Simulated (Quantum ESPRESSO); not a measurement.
# GdB2: cost and accuracy of cutoff, mesh and threshold together, part 2 of 2

Two starts of GdB2 are run at each rung of cutoff, mesh and threshold together.

Quantum ESPRESSO 7.5; PBE; plane waves with SSSP 1.3 efficiency PBE potentials, no spin-orbit coupling (settings of the first rung).

So far, largest spin moment in the atom's sphere (μB): step 2 (rung 1, start ferro +) 6.96; step 4 (rung 2, start ferro +) 6.98; step 5 (rung 2, start antiferro q=(0,0,1/2) +-) 6.94; step 6 (rung 3, start ferro +) 6.97.

## 7. Rung 3, start antiferro q=(0,0,1/2) +-

pw.in reads:

```
&CONTROL
  calculation = 'scf'
  prefix = 'pwscf'
  outdir = './tmp'
  pseudo_dir = './pseudo'
  disk_io = 'nowf'
  tprnfor = .true.
  tstress = .true.
/
&SYSTEM
  ibrav = 0
  nat = 6
  ntyp = 3
  ecutwfc = 50
  ecutrho = 400
  nbnd = 34
  occupations = 'smearing'
  smearing = 'fd'
  degauss = 0.00367493
  nspin = 2
  starting_magnetization(1) = 0.3889
  starting_magnetization(2) = -0.3889
  starting_magnetization(3) = 0
/
&ELECTRONS
  conv_thr = 1.2d-08
  electron_maxstep = 150
  mixing_beta = 0.3
/
ATOMIC_SPECIES
Gd1   157.2500 Gd.paw.z_18.atompaw.wentzcovitch.v1.2.upf
Gd2   157.2500 Gd.paw.z_18.atompaw.wentzcovitch.v1.2.upf
B      10.8100 b_pbe_v1.4.uspp.F.UPF
CELL_PARAMETERS angstrom
   3.3150000000    0.0000000000    0.0000000000
  -1.6575000000    2.8708742135    0.0000000000
   0.0000000000    0.0000000000    7.8720000000
ATOMIC_POSITIONS crystal
Gd1     0.0000000000    0.0000000000    0.0000000000
Gd2     0.0000000000    0.0000000000    0.5000000000
B       0.3333333333    0.6666666667    0.2500000000
B       0.3333333333    0.6666666667    0.7500000000
B       0.6666666667    0.3333333333    0.2500000000
B       0.6666666667    0.3333333333    0.7500000000
K_POINTS automatic
10 10 5 0 0 0
```

Command:

```
> OMP_NUM_THREADS=1 mpirun -n 2 pw.x -nk 2 -in pw.in > pw.out
```

The program printed:

```text
     [... lines left out ...]
Program PWSCF v.7.5 starts
     [... lines left out ...]
     number of atoms/cell      =            6
     [... lines left out ...]
     number of electrons       =        48.00
     number of Kohn-Sham states=           34
     kinetic-energy cutoff     =      50.0000  Ry
     charge density cutoff     =     400.0000  Ry
     scf convergence threshold =      1.2E-08
     [... lines left out ...]
     24 Sym. Ops., with inversion, found
     [... lines left out ...]
     number of k points=    42  Fermi-Dirac smearing, width (Ry)=  0.0037
     [... lines left out ...]
     iteration # 16     ecut=    50.00 Ry     beta= 0.30
     [... lines left out ...]
     Magnetic moment per site  (integrated on atomic sphere of radius R)
     atom   1 (R=0.342)  charge= 15.1839  magn=  6.9442
     atom   2 (R=0.342)  charge= 15.1839  magn= -6.9442
     atom   3 (R=0.238)  charge=  1.5395  magn= -0.0000
     atom   4 (R=0.238)  charge=  1.5395  magn= -0.0000
     atom   5 (R=0.238)  charge=  1.5395  magn= -0.0000
     atom   6 (R=0.238)  charge=  1.5395  magn= -0.0000
     [... lines left out ...]
     the Fermi energy is    14.1026 ev
!    total energy              =   -1393.77999920 Ry
     estimated scf accuracy    <          3.4E-09 Ry
     smearing contrib. (-TS)   =      -0.00186418 Ry
     [... lines left out ...]
     total magnetization       =    -0.00 Bohr mag/cell
     absolute magnetization    =    14.37 Bohr mag/cell
     convergence has been achieved in  16 iterations
     [... lines left out ...]
     Total force =     0.000006     Total SCF correction =     0.000085
     [... lines left out ...]
          total   stress  (Ry/bohr**3)                   (kbar)     P=       -6.16
     [... lines left out ...]
```

The job ended after 3.7 min (2 MPI ranks of Arm Neoverse V1, shared host; peak memory 0.96 GiB; 7.4 min of CPU time).

Read from the output:

```yaml
magnetization: 0 μB
final_state: antiferromagnetic
largest_moment: 6.944 μB
```

## 8. Rung 4, start ferro +

pw.in reads:

```
&CONTROL
  calculation = 'scf'
  prefix = 'pwscf'
  outdir = './tmp'
  pseudo_dir = './pseudo'
  disk_io = 'nowf'
  tprnfor = .true.
  tstress = .true.
/
&SYSTEM
  ibrav = 0
  nat = 3
  ntyp = 2
  ecutwfc = 65
  ecutrho = 520
  nbnd = 23
  occupations = 'smearing'
  smearing = 'fd'
  degauss = 0.00367493
  nspin = 2
  starting_magnetization(1) = 0.3889
  starting_magnetization(2) = 0
/
&ELECTRONS
  conv_thr = 3d-10
  electron_maxstep = 150
  mixing_beta = 0.3
/
ATOMIC_SPECIES
Gd    157.2500 Gd.paw.z_18.atompaw.wentzcovitch.v1.2.upf
B      10.8100 b_pbe_v1.4.uspp.F.UPF
CELL_PARAMETERS angstrom
   3.3150000000    0.0000000000    0.0000000000
  -1.6575000000    2.8708742135    0.0000000000
   0.0000000000    0.0000000000    3.9360000000
ATOMIC_POSITIONS crystal
Gd      0.0000000000    0.0000000000    0.0000000000
B       0.3333333333    0.6666666667    0.5000000000
B       0.6666666667    0.3333333333    0.5000000000
K_POINTS automatic
12 12 12 0 0 0
```

The program printed:

```text
     [... lines left out ...]
Program PWSCF v.7.5 starts
     [... lines left out ...]
     number of atoms/cell      =            3
     [... lines left out ...]
     number of electrons       =        24.00
     number of Kohn-Sham states=           23
     kinetic-energy cutoff     =      65.0000  Ry
     charge density cutoff     =     520.0000  Ry
     scf convergence threshold =      3.0E-10
     [... lines left out ...]
     24 Sym. Ops., with inversion, found
     [... lines left out ...]
     number of k points=   133  Fermi-Dirac smearing, width (Ry)=  0.0037
     [... lines left out ...]
     iteration # 15     ecut=    65.00 Ry     beta= 0.30
     [... lines left out ...]
     Magnetic moment per site  (integrated on atomic sphere of radius R)
     atom   1 (R=0.342)  charge= 15.1857  magn=  6.9746
     atom   2 (R=0.238)  charge=  1.5390  magn= -0.0104
     atom   3 (R=0.238)  charge=  1.5390  magn= -0.0104
     [... lines left out ...]
     the Fermi energy is    14.1125 ev
!    total energy              =    -696.89122386 Ry
     estimated scf accuracy    <          2.1E-11 Ry
     smearing contrib. (-TS)   =      -0.00086506 Ry
     [... lines left out ...]
     total magnetization       =     7.22 Bohr mag/cell
     absolute magnetization    =     7.28 Bohr mag/cell
     convergence has been achieved in  15 iterations
     [... lines left out ...]
     Total force =     0.000000     Total SCF correction =     0.000000
     [... lines left out ...]
          total   stress  (Ry/bohr**3)                   (kbar)     P=       -9.57
     [... lines left out ...]
```

Elapsed: 3.5 min, on 2 MPI ranks; peak memory 0.83 GiB; 7.1 min of CPU time.

Numbers from this step:

```yaml
magnetization: 7.22 μB
final_state: ferromagnetic
largest_moment: 6.975 μB
```

## 9. Rung 4, start antiferro q=(0,0,1/2) +-

pw.in reads:

```
&CONTROL
  calculation = 'scf'
  prefix = 'pwscf'
  outdir = './tmp'
  pseudo_dir = './pseudo'
  disk_io = 'nowf'
  tprnfor = .true.
  tstress = .true.
/
&SYSTEM
  ibrav = 0
  nat = 6
  ntyp = 3
  ecutwfc = 65
  ecutrho = 520
  nbnd = 34
  occupations = 'smearing'
  smearing = 'fd'
  degauss = 0.00367493
  nspin = 2
  starting_magnetization(1) = 0.3889
  starting_magnetization(2) = -0.3889
  starting_magnetization(3) = 0
/
&ELECTRONS
  conv_thr = 6d-10
  electron_maxstep = 150
  mixing_beta = 0.3
/
ATOMIC_SPECIES
Gd1   157.2500 Gd.paw.z_18.atompaw.wentzcovitch.v1.2.upf
Gd2   157.2500 Gd.paw.z_18.atompaw.wentzcovitch.v1.2.upf
B      10.8100 b_pbe_v1.4.uspp.F.UPF
CELL_PARAMETERS angstrom
   3.3150000000    0.0000000000    0.0000000000
  -1.6575000000    2.8708742135    0.0000000000
   0.0000000000    0.0000000000    7.8720000000
ATOMIC_POSITIONS crystal
Gd1     0.0000000000    0.0000000000    0.0000000000
Gd2     0.0000000000    0.0000000000    0.5000000000
B       0.3333333333    0.6666666667    0.2500000000
B       0.3333333333    0.6666666667    0.7500000000
B       0.6666666667    0.3333333333    0.2500000000
B       0.6666666667    0.3333333333    0.7500000000
K_POINTS automatic
12 12 6 0 0 0
```

The program printed:

```text
     [... lines left out ...]
Program PWSCF v.7.5 starts
     [... lines left out ...]
     number of atoms/cell      =            6
     [... lines left out ...]
     number of electrons       =        48.00
     number of Kohn-Sham states=           34
     kinetic-energy cutoff     =      65.0000  Ry
     charge density cutoff     =     520.0000  Ry
     scf convergence threshold =      6.0E-10
     [... lines left out ...]
     24 Sym. Ops., with inversion, found
     [... lines left out ...]
     number of k points=    76  Fermi-Dirac smearing, width (Ry)=  0.0037
     [... lines left out ...]
     iteration # 18     ecut=    65.00 Ry     beta= 0.30
     [... lines left out ...]
     Magnetic moment per site  (integrated on atomic sphere of radius R)
     atom   1 (R=0.342)  charge= 15.1838  magn=  6.9345
     atom   2 (R=0.342)  charge= 15.1838  magn= -6.9344
     atom   3 (R=0.238)  charge=  1.5397  magn=  0.0000
     atom   4 (R=0.238)  charge=  1.5397  magn=  0.0000
     atom   5 (R=0.238)  charge=  1.5397  magn=  0.0000
     atom   6 (R=0.238)  charge=  1.5397  magn=  0.0000
     [... lines left out ...]
     the Fermi energy is    14.0824 ev
!    total energy              =   -1393.78079260 Ry
     estimated scf accuracy    <          3.7E-10 Ry
     smearing contrib. (-TS)   =      -0.00192323 Ry
     [... lines left out ...]
     total magnetization       =     0.00 Bohr mag/cell
     absolute magnetization    =    14.33 Bohr mag/cell
     convergence has been achieved in  18 iterations
     [... lines left out ...]
     Total force =     0.000001     Total SCF correction =     0.000015
     [... lines left out ...]
          total   stress  (Ry/bohr**3)                   (kbar)     P=       -6.69
     [... lines left out ...]
```

Elapsed: 9.1 min, on 2 MPI ranks; peak memory 1.5 GiB.

Read from the output:

* magnetization: 0 μB
* final state: antiferromagnetic
* largest moment: 6.934 μB

## 10. An input with a fault

One input was spoiled on purpose, to see how the program answers.

pw.in reads:

```
&CONTROL
  calculation = 'scf'
  prefix = 'pwscf'
  outdir = './tmp'
  pseudo_dir = './pseudo'
  disk_io = 'nowf'
  tprnfor = .true.
  tstress = .true.
/
&SYSTEM
  ibrav = 0
  nat = 3
  ntyp = 2
  ecutwfc = 50
  ecutrho = 400
  nbnd = 23
  occupations = 'smearing'
  smearing = 'fd'
  degauss = 0.00367493
  nspin = 2
  starting_magnetization(1) = 0.3889
  starting_magnetization(2) = 0
/
&ELECTRONS
  conv_thr = 6d-09
  electron_maxstep = 60
  mixing_beta = 0.3
/
ATOMIC_SPECIES
Gd    157.2500 Gd.paw.z_18.atompaw.wentzcovitch.v1.2.upf
B      10.8100 b_pbe_v1.4.uspp.F.UPF
CELL_PARAMETERS angstrom
   3.3150000000    0.0000000000    0.0000000000
  -1.6575000000    2.8708742135    0.0000000000
   0.0000000000    0.0000000000    3.9360000000
ATOMIC_POSITIONS crystal
Gd      0.0000000000    0.0000000000    0.0000000000
B       0.3333333333    0.6666666667    0.5000000000
B       0.6666666667    0.3333333333    0.5000000000
K_POINTS automatic
12 12 12 0 0 0
HUBBARD {ortho-atomic}
U Gd-6f 5.0
```

The program printed:

```text
     [... lines left out ...]
Program PWSCF v.7.5 starts
     [... lines left out ...]
     Error in routine determine_hubbard_occ (1):
     Mismatch between the requested and available manifolds
 %%%%%%%%%%%%%%%%%%%%%%%%%%%%%%%%%%%%%%%%%%%%%%%%%%%%%%%%%%%%%%%%%%%%%%%%%%%%%%
     stopping ...
```

Wall time 0.72 s (2 MPI ranks); peak memory 0.05 GiB.

The program refused the input before any cycle.

The program's message: “determine_hubbard_occ (1): Mismatch between the requested and available manifolds”

The fault put into the input: a U on a shell that the file lacks.

## 11. The rungs together

Ladder, by row:

```csv
rung,cutoff (eV),mesh,state from the first start,state from the second start,second less first (meV a seeded atom),"moment, first (μB)","moment, second (μB)",CPU time (s)
1,381,4x4x4,ferromagnetic,antiferromagnetic,26.21,6.956,6.952,166.7
2,517,6x6x6,ferromagnetic,antiferromagnetic,18.71,6.98,6.943,232.3
3,680,10x10x10,ferromagnetic,antiferromagnetic,10.59,6.971,6.944,603.2
4,884,12x12x12,ferromagnetic,antiferromagnetic,11.26,6.975,6.934,1522
```

## 12. Outcome

* range of the largest moment, first start: 6.96 to 6.98 μB; second start 6.93 to 6.95 μB
* range of CPU time: 2.8 min to 25 min
* range of the energy difference: 10.6 to 26.2 meV a seeded atom
* first rung that agrees with the last (margins below): 3

What this shows: From rung 3 on the states are those of the last rung, the moments stay within 0.05 μB of it and the difference within 1 meV; rung 3 took 40 % of its CPU time. The 4f shell is half filled, so the spin-only picture is fair. Without a U the 4f states are treated as itinerant, which they seldom are.

[Logs and program files are shortened in this print: banners, set-up blocks, solver, clock and traceback lines can be left out without a mark of their own.]

[Logs are printed without paths, hosts, clocks, repeated set-up lines and the standing remarks that a program may print on its own settings, such as how far it seeks lower states.]

[Hosts, paths, dates, database ids (printed as entryN), source tags and the programs' standing remarks are cut or masked in the printed files.]

[Where a cell is said to come from a database of computed structures, the database is the Materials Project.]
